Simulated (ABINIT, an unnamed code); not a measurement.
## W (Tungsten): phonons and their coupling to the electrons

Aim: phonons of metallic W (Tungsten) and how strongly they couple to the electrons.

Program: ABINIT 10.8.3. Level of theory: DFT PBE, scalar-relativistic, plane waves, PseudoDojo norm-conserving pseudopotentials. Results are calculated unless marked as measured.

Report form: the programs' logs are mostly left out.

### Step 1. The starting structure

Symmetry: Im-3m, No. 229, cubic system. Conventional cell: a = 3.165 Å, b = 3.165 Å, c = 3.165 Å, α = 90.00°, β = 90.00°, γ = 90.00°. W has 8 W at 2.74 Å nearest.

### Step 2. A first look

A first run with smearing and empty bands tells whether the crystal has a gap, which decides between fixed occupations and smearing later on.

Contents of probe.abi:

```
# ground state
tolvrs 1.0d-08
prtden 1
prtwf 1

# basis, mesh and filling
ecut 31.0
ngkpt 8 8 8
nshiftk 1
shiftk 0.0 0.0 0.0
istwfk *1
occopt 7
tsmear 0.005
nband 13
nstep 100
diemac 9.0
prtebands 0
prtgsr 0

# cell and atoms
acell 3*1.0 Angstrom
rprim 
    -1.582345 1.582345 1.582345
    1.582345 -1.582345 1.582345
    1.582345 1.582345 -1.582345
ntypat 1
znucl 74
natom 1
typat 1
xred 
    0.0 0.0 0.0
pp_dirpath "./pseudo"
pseudos "W.upf"
```

Run with:

```bash
OMP_NUM_THREADS=1 mpirun -n 16 abinit probe.abi > probe.log
```

Elapsed: 2.2 s, on 16 MPI ranks of Arm Neoverse V2, shared host; 33 s of CPU time.

This step gave:

| Item | Value |
| --- | --- |
| volume per atom | 15.85 Å³ |
| pressure | 5.945 GPa |
| gap on the k-mesh | 0 eV |

No gap opens on this mesh, so smearing is kept; the printed pressure holds the stress of the finite basis too.

### Step 3. Relaxation

The harmonic expansion needs vanishing forces, and a free crystal bears no stress, so cell and atoms are brought to rest. Stress is more sensitive to the basis than forces are: the last 3 Ha under the cutoff are smoothed with ecutsm, and the cutoff is raised above that of the later runs.

Contents of relax.abi:

```
# relaxation
ionmov 2
optcell 2
dilatmx 1.08
ntime 40
tolmxf 1.0d-05
tolvrs 1.0d-14
prtwf 0
prtden 0
chksymtnons 0

# basis, mesh and filling
ecut 39.0
ecutsm 3.0
ngkpt 16 16 16
nshiftk 1
shiftk 0.0 0.0 0.0
istwfk *1
occopt 7
tsmear 0.01
nband 13
nstep 100
diemac 1000000.0
prtebands 0
prtgsr 0

# cell and atoms
acell 3*1.0 Angstrom
rprim 
    -1.582345 1.582345 1.582345
    1.582345 -1.582345 1.582345
    1.582345 1.582345 -1.582345
ntypat 1
znucl 74
natom 1
typat 1
xred 
    0.0 0.0 0.0
pp_dirpath "./pseudo"
pseudos "W.upf"
```

Run with:

```bash
OMP_NUM_THREADS=1 mpirun -n 16 abinit relax.abi > relax.log
```

Elapsed: 14 s, on 16 MPI ranks; 3.7 min of CPU time.

Relaxation path:

```
step  energy less that of the first step (eV)  largest force (eV/Å)  volume (Å³)
   1                                   0.0000                0.0000        15.85
   2                                  -0.0049                0.0000        16.12
   3                                  -0.0049                0.0000        16.13
   4                                  -0.0049                0.0000        16.13
```

```
conventional cell, symmetrised  before  after  change
                         a (Å)   3.165  3.184  +0.6 %
                         b (Å)   3.165  3.184  +0.6 %
                         c (Å)   3.165  3.184  +0.6 %
              volume (Å³/atom)   15.85  16.13  +1.8 %
```

The relaxed structure:

```
W
1.0
    -1.59180    1.59180    1.59180
     1.59180   -1.59180    1.59180
     1.59180    1.59180   -1.59180
W
1
Cartesian
  0.0000 0.0000 0.0000
```

This step gave:

```
volume per atom : 16.13 Å³
pressure        : 5.37e-6 GPa
```

The volume changes by +1.8 % in this run and stands +1.8 % from the first cell.

### Step 4. Ground state

The response is built on these wavefunctions, so the potential is converged far more tightly than an energy would need. Smearing stays on, as the first look found no gap above 0.3 eV.

Contents of gs.abi:

```
# ground state
tolvrs 1.0d-16
prtden 1
prtwf 1

# basis, mesh and filling
ecut 31.0
ngkpt 16 16 16
nshiftk 1
shiftk 0.0 0.0 0.0
istwfk *1
occopt 7
tsmear 0.01
nband 13
nstep 100
diemac 1000000.0
prtebands 0
prtgsr 0

# cell and atoms
acell 3*1.0 Angstrom
rprim 
    -1.59179952 1.59179952 1.59179952
    1.59179952 -1.59179952 1.59179952
    1.59179952 1.59179952 -1.59179952
ntypat 1
znucl 74
natom 1
typat 1
xred 
    0.0 0.0 0.0
pp_dirpath "./pseudo"
pseudos "W.upf"
```

Run with:

```bash
OMP_NUM_THREADS=1 mpirun -n 16 abinit gs.abi > gs.log
```

Elapsed: 5.5 s, on 16 MPI ranks; 86 s of CPU time.

This step gave:

| Item | Value |
| --- | --- |
| pressure | -0.2269 GPa |

The cell stands at -0.23 GPa: the relaxation ran with a smoothed and higher cutoff, and the difference is a stress of the finite basis.

### Step 5. Zone-centre response

At q = 0 one unit cell holds all displacements. The response is solved for single atoms along the cell's directions, and symmetry skips those that follow from others. The crystal is treated as a metal, which screens a static field, so no field response is asked.

Contents of dfpt_gamma.abi:

```

# common to the responses
getwfk_filepath "gso_WFK"
kptopt 2
nqpt 1
qpt 0.0 0.0 0.0
asr 0
chneut 0

# displacements
rfphon 1
rfatpol 1 1
rfdir 1 1 1
tolvrs 1.0d-10
prtwf 0
prtpot 1

# basis, mesh and filling
ecut 31.0
ngkpt 16 16 16
nshiftk 1
shiftk 0.0 0.0 0.0
istwfk *1
occopt 7
tsmear 0.01
nband 13
nstep 100
diemac 1000000.0
prtebands 0
prtgsr 0

# cell and atoms
acell 3*1.0 Angstrom
rprim 
    -1.59179952 1.59179952 1.59179952
    1.59179952 -1.59179952 1.59179952
    1.59179952 1.59179952 -1.59179952
ntypat 1
znucl 74
natom 1
typat 1
xred 
    0.0 0.0 0.0
pp_dirpath "./pseudo"
pseudos "W.upf"
```

Run with:

```bash
OMP_NUM_THREADS=1 mpirun -n 16 abinit dfpt_gamma.abi > dfpt_gamma.log
```

Run time: 11 s. Hardware: 16 MPI ranks; 2.9 min of CPU time.

With one atom there are acoustic modes alone, which should vanish; they come out at 1.71 cm⁻¹ in size, the error that the sum rule removes later.

### Step 6. Linear response on the mesh

Linear response treats each wavevector of the 4×4×4 mesh in the unit cell; the first-order potentials are kept for the electron-phonon matrix elements.

Contents of dfpt_q.abi:

```
ndtset 7

# wavevectors
qpt1 0.25 0.0 0.0
qpt2 0.5 0.0 0.0
qpt3 0.25 0.25 0.0
qpt4 0.25 0.25 0.25
qpt5 -0.25 0.25 0.25
qpt6 0.5 0.5 0.25
qpt7 0.5 0.5 0.5

# displacements
getwfk_filepath "gso_WFK"
getwfq_filepath "gso_WFK"
kptopt 3
nqpt 1
rfphon 1
rfatpol 1 1
rfdir 1 1 1
tolvrs 1.0d-10
prtwf 0
prtpot 1

# basis, mesh and filling
ecut 31.0
ngkpt 16 16 16
nshiftk 1
shiftk 0.0 0.0 0.0
istwfk *1
occopt 7
tsmear 0.01
nband 13
nstep 100
diemac 1000000.0
prtebands 0
prtgsr 0

# cell and atoms
acell 3*1.0 Angstrom
rprim 
    -1.59179952 1.59179952 1.59179952
    1.59179952 -1.59179952 1.59179952
    1.59179952 1.59179952 -1.59179952
ntypat 1
znucl 74
natom 1
typat 1
xred 
    0.0 0.0 0.0
pp_dirpath "./pseudo"
pseudos "W.upf"
```

Run with:

```bash
OMP_NUM_THREADS=1 mpirun -n 16 abinit dfpt_q.abi > dfpt_q.log
```

Run time: 14 min. Hardware: 16 MPI ranks; 3.7 h of CPU time.

Read from the output:

```
lowest mode on the q mesh (acoustic ones at the zone centre apart) : 98.1 cm⁻¹
```

Frequencies (cm⁻¹) before the sum rule at the irreducible wavevectors but Γ, which is solved apart; negative means imaginary. Frequencies by wavevector:

```
  q (fractions)  star  mode 1  mode 2  mode 3
       0.25 0 0    12    98.1   98.65   159.9
        0.5 0 0     6   129.9   145.4   216.4
    0.25 0.25 0    24   145.7   163.9   193.7
 0.25 0.25 0.25     2   176.3   176.3   176.3
-0.25 0.25 0.25     6   131.1   131.1   195.3
   0.5 0.5 0.25    12   151.4     177   199.8
    0.5 0.5 0.5     1   174.6   174.6   174.6
```

### Step 7. Interpolated phonon bands

anaddb transforms the dynamical matrices to force constants and back along the path; points of the mesh come back as solved, but for the sum rule and, in polar crystals, the LO-TO term at Γ; the rest is interpolation.

Contents of anaddb.abi:

```
ddb_filepath "all_DDB"
output_file "anaddb.abo"
outdata_prefix "anaddb"
ifcflag 1
ngqpt 4 4 4
nqshft 1
q1shft 0.0 0.0 0.0
asr 1
chneut 0
dipdip 0
dipquad 0
quadquad 0
enunit 0
eivec 0
nph1l 62
qph1l 
    0.0 0.0 0.0 1.0
    0.05 -0.05 0.05 1.0
    0.1 -0.1 0.1 1.0
    0.15 -0.15 0.15 1.0
    0.2 -0.2 0.2 1.0
    0.25 -0.25 0.25 1.0
    0.3 -0.3 0.3 1.0
    0.35 -0.35 0.35 1.0
    0.4 -0.4 0.4 1.0
    0.45 -0.45 0.45 1.0
    0.5 -0.5 0.5 1.0
    0.45 -0.45 0.5 1.0
    0.4 -0.4 0.5 1.0
    0.35 -0.35 0.5 1.0
    0.3 -0.3 0.5 1.0
    0.25 -0.25 0.5 1.0
    0.2 -0.2 0.5 1.0
    0.15 -0.15 0.5 1.0
    0.1 -0.1 0.5 1.0
    0.05 -0.05 0.5 1.0
    0.0 0.0 0.5 1.0
    0.0 0.0 0.45 1.0
    0.0 0.0 0.4 1.0
    0.0 0.0 0.35 1.0
    0.0 0.0 0.3 1.0
    0.0 0.0 0.25 1.0
    0.0 0.0 0.2 1.0
    0.0 0.0 0.15 1.0
    0.0 0.0 0.1 1.0
    0.0 0.0 0.05 1.0
    0.0 0.0 0.0 1.0
    0.025 0.025 0.025 1.0
    0.05 0.05 0.05 1.0
    0.075 0.075 0.075 1.0
    0.1 0.1 0.1 1.0
    0.125 0.125 0.125 1.0
    0.15 0.15 0.15 1.0
    0.175 0.175 0.175 1.0
    0.2 0.2 0.2 1.0
    0.225 0.225 0.225 1.0
    0.25 0.25 0.25 1.0
    0.275 0.175 0.275 1.0
    0.3 0.1 0.3 1.0
    0.325 0.025 0.325 1.0
    0.35 -0.05 0.35 1.0
    0.375 -0.125 0.375 1.0
    0.4 -0.2 0.4 1.0
    0.425 -0.275 0.425 1.0
    0.45 -0.35 0.45 1.0
    0.475 -0.425 0.475 1.0
    0.5 -0.5 0.5 1.0
    0.25 0.25 0.25 1.0
    0.225 0.225 0.275 1.0
    0.2 0.2 0.3 1.0
    0.175 0.175 0.325 1.0
    0.15 0.15 0.35 1.0
    0.125 0.125 0.375 1.0
    0.1 0.1 0.4 1.0
    0.075 0.075 0.425 1.0
    0.05 0.05 0.45 1.0
    0.025 0.025 0.475 1.0
    0.0 0.0 0.5 1.0
```

Contents of mrgddb.in:

```
all_DDB
merged
8
dfpt_gammao_DDB
dfpt_qo_DS1_DDB
dfpt_qo_DS2_DDB
dfpt_qo_DS3_DDB
dfpt_qo_DS4_DDB
dfpt_qo_DS5_DDB
dfpt_qo_DS6_DDB
dfpt_qo_DS7_DDB
```

Run with:

```bash
mrgddb < mrgddb.in > mrgddb.log
OMP_NUM_THREADS=1 anaddb anaddb.abi > anaddb.log
```

It took 0.56 s on 1 thread.

This step gave:

- lowest frequency on the path: 0 cm⁻¹

Anaddb. Phonon branches along the path, in cm⁻¹:

```
    point  branch 1  branch 2  branch 3
        Γ         0         0         0
  halfway       131       131       195
        H       175       175       175
  halfway       151       177       200
        N       130       145       216
  halfway        98        99       160
        Γ         0         0         0
  halfway       127       127       167
        P       176       176       176
  halfway       162       187       187
        H       175       175       175
jump to P       176       176       176
  halfway       159       160       199
        N       130       145       216
```

All branches are real along the path.

### Step 8. Density of states

Sums over the zone need many more wavevectors than were solved, so the interpolation is sampled on a dense mesh.

Contents of anaddb.abi:

```
ddb_filepath "all_DDB"
output_file "anaddb.abo"
outdata_prefix "anaddb"
ifcflag 1
ngqpt 4 4 4
nqshft 1
q1shft 0.0 0.0 0.0
asr 1
chneut 0
dipdip 0
dipquad 0
quadquad 0
prtdos 2
ng2qpt 20 20 20
dosdeltae 4.5563e-06
ntemper 11
temperinc 100.0
tempermin 0.0
```

Run with:

```bash
OMP_NUM_THREADS=1 anaddb anaddb.abi > anaddb.log
```

The job ended after 0.68 s (1 thread).

Numbers from this step:

| Item | Value |
| --- | --- |
| share of modes beyond 3i cm⁻¹ on the dense interpolated mesh | 0 |
| zero-point energy per atom | 29.15 meV |
| heat capacity at 300 K | 23.75 J/(mol atoms K) |
| vibrational entropy at 300 K | 33.41 J/(mol atoms K) |

Tetrahedra. Table of phonon density of states by wavenumber; read off at these points:

```
wavenumber (cm⁻¹)  phonon density of states (1/cm⁻¹/cell)
              0.0                                       0
             10.0                                  2.0e-5
             20.0                                  1.0e-4
             30.0                                  3.8e-4
             40.0                                  7.7e-4
             50.0                                 0.00123
             60.0                                 0.00184
             70.0                                 0.00264
             80.0                                 0.00365
             90.0                                 0.00495
            100.0                                 0.00675
            110.0                                 0.00942
            120.0                                  0.0137
            130.0                                  0.0242
            140.0                                  0.0315
            150.0                                  0.0402
            157.0                                  0.0432
            160.0                                  0.0362
            170.0                                  0.0285
            180.0                                  0.0138
            190.0                                  0.0235
            200.0                                   0.035
            204.0                                  0.0400
            210.0                                  0.0124
            220.0                                       0
```

Harmonic thermodynamic functions per atom, summed over the density of states scaled to three modes an atom; melting is ignored. Thermodynamic functions:

```
T (K)  F_vib (meV/atom)  S (J/mol-atom/K)  C_V (J/mol-atom/K)
    0             29.15                 0                   0
   50             28.88             2.221                6.36
  100             25.73             10.22               16.55
  200               7.5             24.03               22.37
  300            -22.55             33.41               23.75
  400            -60.92             40.33               24.26
  500            -105.6             45.77               24.51
  600            -155.5             50.25               24.64
  700            -209.6             54.05               24.72
  800            -267.3             57.36               24.77
  900            -328.3             60.28               24.81
 1000            -392.2             62.89               24.83
```

At 300 K the heat capacity has reached 95 % of the Dulong-Petit value.

### Step 9. Levels on a dense mesh

The coupling is a sum over pairs of states at the Fermi level and needs a much denser mesh than the density does.

Contents of nscf.abi:

```
# bands on a dense mesh
iscf -2
getden_filepath "gso_DEN"
tolwfr 1.0d-16
nbdbuf 2
prtwf 1

# basis, mesh and filling
ecut 31.0
ngkpt 32 32 32
nshiftk 1
shiftk 0.0 0.0 0.0
istwfk *1
occopt 7
tsmear 0.01
nband 13
nstep 100
diemac 1000000.0
prtebands 0
prtgsr 0

# cell and atoms
acell 3*1.0 Angstrom
rprim 
    -1.59179952 1.59179952 1.59179952
    1.59179952 -1.59179952 1.59179952
    1.59179952 1.59179952 -1.59179952
ntypat 1
znucl 74
natom 1
typat 1
xred 
    0.0 0.0 0.0
pp_dirpath "./pseudo"
pseudos "W.upf"
```

Run with:

```bash
OMP_NUM_THREADS=1 mpirun -n 16 abinit nscf.abi > nscf.log
```

Elapsed: 16 s, on 16 MPI ranks.

### Step 10. Electron-phonon sums

The double-delta sum over the Fermi surface is done by tetrahedra, which need no width.

Contents of eph.abi:

```
# electron-phonon driver
optdriver 7
eph_task 1
getwfk_filepath "nscfo_WFK"
getddb_filepath "all_DDB"
getdvdb_filepath "all_DVDB"
ddb_ngqpt 4 4 4
eph_intmeth 2
eph_fsewin 0.15
symdynmat 0
dipdip 0
dipquad 0
quadquad 0
ph_ngqpt 12 12 12
ph_nqshift 1
ph_qshift 0.0 0.0 0.0
ph_intmeth 1
ph_smear 3.0 meV
ph_ndivsm 8
ph_nqpath 6
ph_qpath 
    0.0 0.0 0.0
    0.5 -0.5 0.5
    0.0 0.0 0.5
    0.0 0.0 0.0
    0.25 0.25 0.25
    0.5 -0.5 0.5
prtphdos 0

# basis, mesh and filling
ecut 31.0
ngkpt 32 32 32
nshiftk 1
shiftk 0.0 0.0 0.0
istwfk *1
occopt 7
tsmear 0.01
nband 13
nstep 100
diemac 1000000.0
prtebands 0
prtgsr 0

# cell and atoms
acell 3*1.0 Angstrom
rprim 
    -1.59179952 1.59179952 1.59179952
    1.59179952 -1.59179952 1.59179952
    1.59179952 1.59179952 -1.59179952
ntypat 1
znucl 74
natom 1
typat 1
xred 
    0.0 0.0 0.0
pp_dirpath "./pseudo"
pseudos "W.upf"
```

Run with:

```bash
mrgdv merge all_DVDB dfpt_gammao_POT1 dfpt_qo_DS1_POT1 dfpt_qo_DS1_POT2 dfpt_qo_DS2_POT1 dfpt_qo_DS2_POT2 dfpt_qo_DS3_POT1 dfpt_qo_DS3_POT3 dfpt_qo_DS4_POT1 dfpt_qo_DS5_POT1 dfpt_qo_DS6_POT1 dfpt_qo_DS6_POT3 dfpt_qo_DS7_POT1
OMP_NUM_THREADS=1 mpirun -n 16 abinit eph.abi > eph.log
```

Elapsed: 41 s, on 16 MPI ranks.

Read from the output:

* electron-phonon coupling constant: 0.226
* density of states at the Fermi level: 0.4074 states/eV/cell
* logarithmic mean frequency weighted by the coupling: 215.9 K

Couplings of single modes at the solved wavevectors; frequencies and widths converted from Hartree. Mode couplings:

```
  q (fractions)  mode  frequency (cm⁻¹)  lambda  linewidth (GHz)
       0.25 0 0     1              98.1  0.0688             3.15
       0.25 0 0     2              98.6   0.022             1.02
       0.25 0 0     3             159.9  0.1281            15.58
        0.5 0 0     1             129.8  0.3626            29.08
        0.5 0 0     2             145.4  0.0314             3.16
        0.5 0 0     3             216.4   0.193               43
    0.25 0.25 0     1             145.7  0.0423             4.27
    0.25 0.25 0     2             163.9  0.0207             2.64
    0.25 0.25 0     3             193.7  0.0121             2.16
 0.25 0.25 0.25     1             176.3  0.0467              6.9
 0.25 0.25 0.25     2             176.3  0.0467              6.9
 0.25 0.25 0.25     3             176.3  0.0447              6.6
-0.25 0.25 0.25     1               131  0.1858            15.17
-0.25 0.25 0.25     2               131  0.1858            15.17
-0.25 0.25 0.25     3             195.3   0.191            34.66
   0.5 0.5 0.25     1             151.4  0.1833            19.98
   0.5 0.5 0.25     2               177   0.027             4.02
   0.5 0.5 0.25     3             199.8  0.0044             0.83
    0.5 0.5 0.5     1             174.6  0.0946            13.72
    0.5 0.5 0.5     2             174.6  0.0946            13.72
    0.5 0.5 0.5     3             174.6  0.1004            14.57
```

ω_log is not in the output file: it is worked out here from the mode couplings with the weights of the stars. The run also writes an interpolated α²F; it is smeared by 3 meV, which distorts soft spectra, and is not used here.

λ sums to 0.23 on the q mesh, where the acoustic modes at Γ count as zero; the strongest single coupling, 0.36, is that of mode 1 at q = (0.5 0 0) (the Gaussian sums give totals of 0.38 and 0.38).

### Step 11. Electron-phonon sums

The same sum with Gaussians of 0.14 eV shows how far λ hangs on the way of summing.

eph.abi: that of step 10 with these lines changed.

```diff
@@ -7,3 +7,4 @@
 ddb_ngqpt 4 4 4
-eph_intmeth 2
+eph_intmeth 1
+eph_fsmear 0.005
 eph_fsewin 0.15
```

Run with:

```bash
OMP_NUM_THREADS=1 mpirun -n 16 abinit eph.abi > eph.log
```

Wall time 2.6 min (16 MPI ranks); 42 min of CPU time.

This step gave:

| Item | Value |
| --- | --- |
| electron-phonon coupling constant | 0.3801 |
| logarithmic mean frequency weighted by the coupling | 212.8 K |

Couplings of single modes at the solved wavevectors; frequencies and widths converted from Hartree. Mode couplings:

```
  q (fractions)  mode  frequency (cm⁻¹)  lambda  linewidth (GHz)
       0.25 0 0     1              98.1  0.1402             6.41
       0.25 0 0     2              98.6  0.0406             1.88
       0.25 0 0     3             159.9  0.1214            14.76
        0.5 0 0     1             129.8  0.7683            61.61
        0.5 0 0     2             145.4    0.04             4.02
        0.5 0 0     3             216.4    0.14            31.19
    0.25 0.25 0     1             145.7  0.1145            11.57
    0.25 0.25 0     2             163.9  0.0688             8.78
    0.25 0.25 0     3             193.7  0.0533             9.51
 0.25 0.25 0.25     1             176.3  0.0491             7.26
 0.25 0.25 0.25     2             176.3  0.0491             7.26
 0.25 0.25 0.25     3             176.3  0.0491             7.26
-0.25 0.25 0.25     1               131  0.1362            11.12
-0.25 0.25 0.25     2               131  0.1362            11.12
-0.25 0.25 0.25     3             195.3  0.1659            30.09
   0.5 0.5 0.25     1             151.4  0.3843            41.89
   0.5 0.5 0.25     2               177  0.0997            14.87
   0.5 0.5 0.25     3             199.8  0.0188             3.56
    0.5 0.5 0.5     1             174.6   0.125            18.12
    0.5 0.5 0.5     2             174.6   0.125            18.12
    0.5 0.5 0.5     3             174.6   0.125            18.12
```

ω_log is not in the output file: it is worked out here from the mode couplings with the weights of the stars. The run also writes an interpolated α²F; it is smeared by 3 meV, which distorts soft spectra, and is not used here.

λ sums to 0.38 on the q mesh, where the acoustic modes at Γ count as zero, against 0.23 by tetrahedra; the strongest single coupling, 0.77, is that of mode 1 at q = (0.5 0 0).

(Continued in part 2 of 2.)

[Host names and launcher messages were left out of these logs when they were recorded.]

[Logs are printed without paths, hosts, clocks, repeated set-up lines and the standing remarks that a program may print on its own settings, such as how far it seeks lower states.]

[Hosts, paths, dates, database ids (printed as entryN), source tags and the programs' standing remarks are cut or masked in the printed files.]
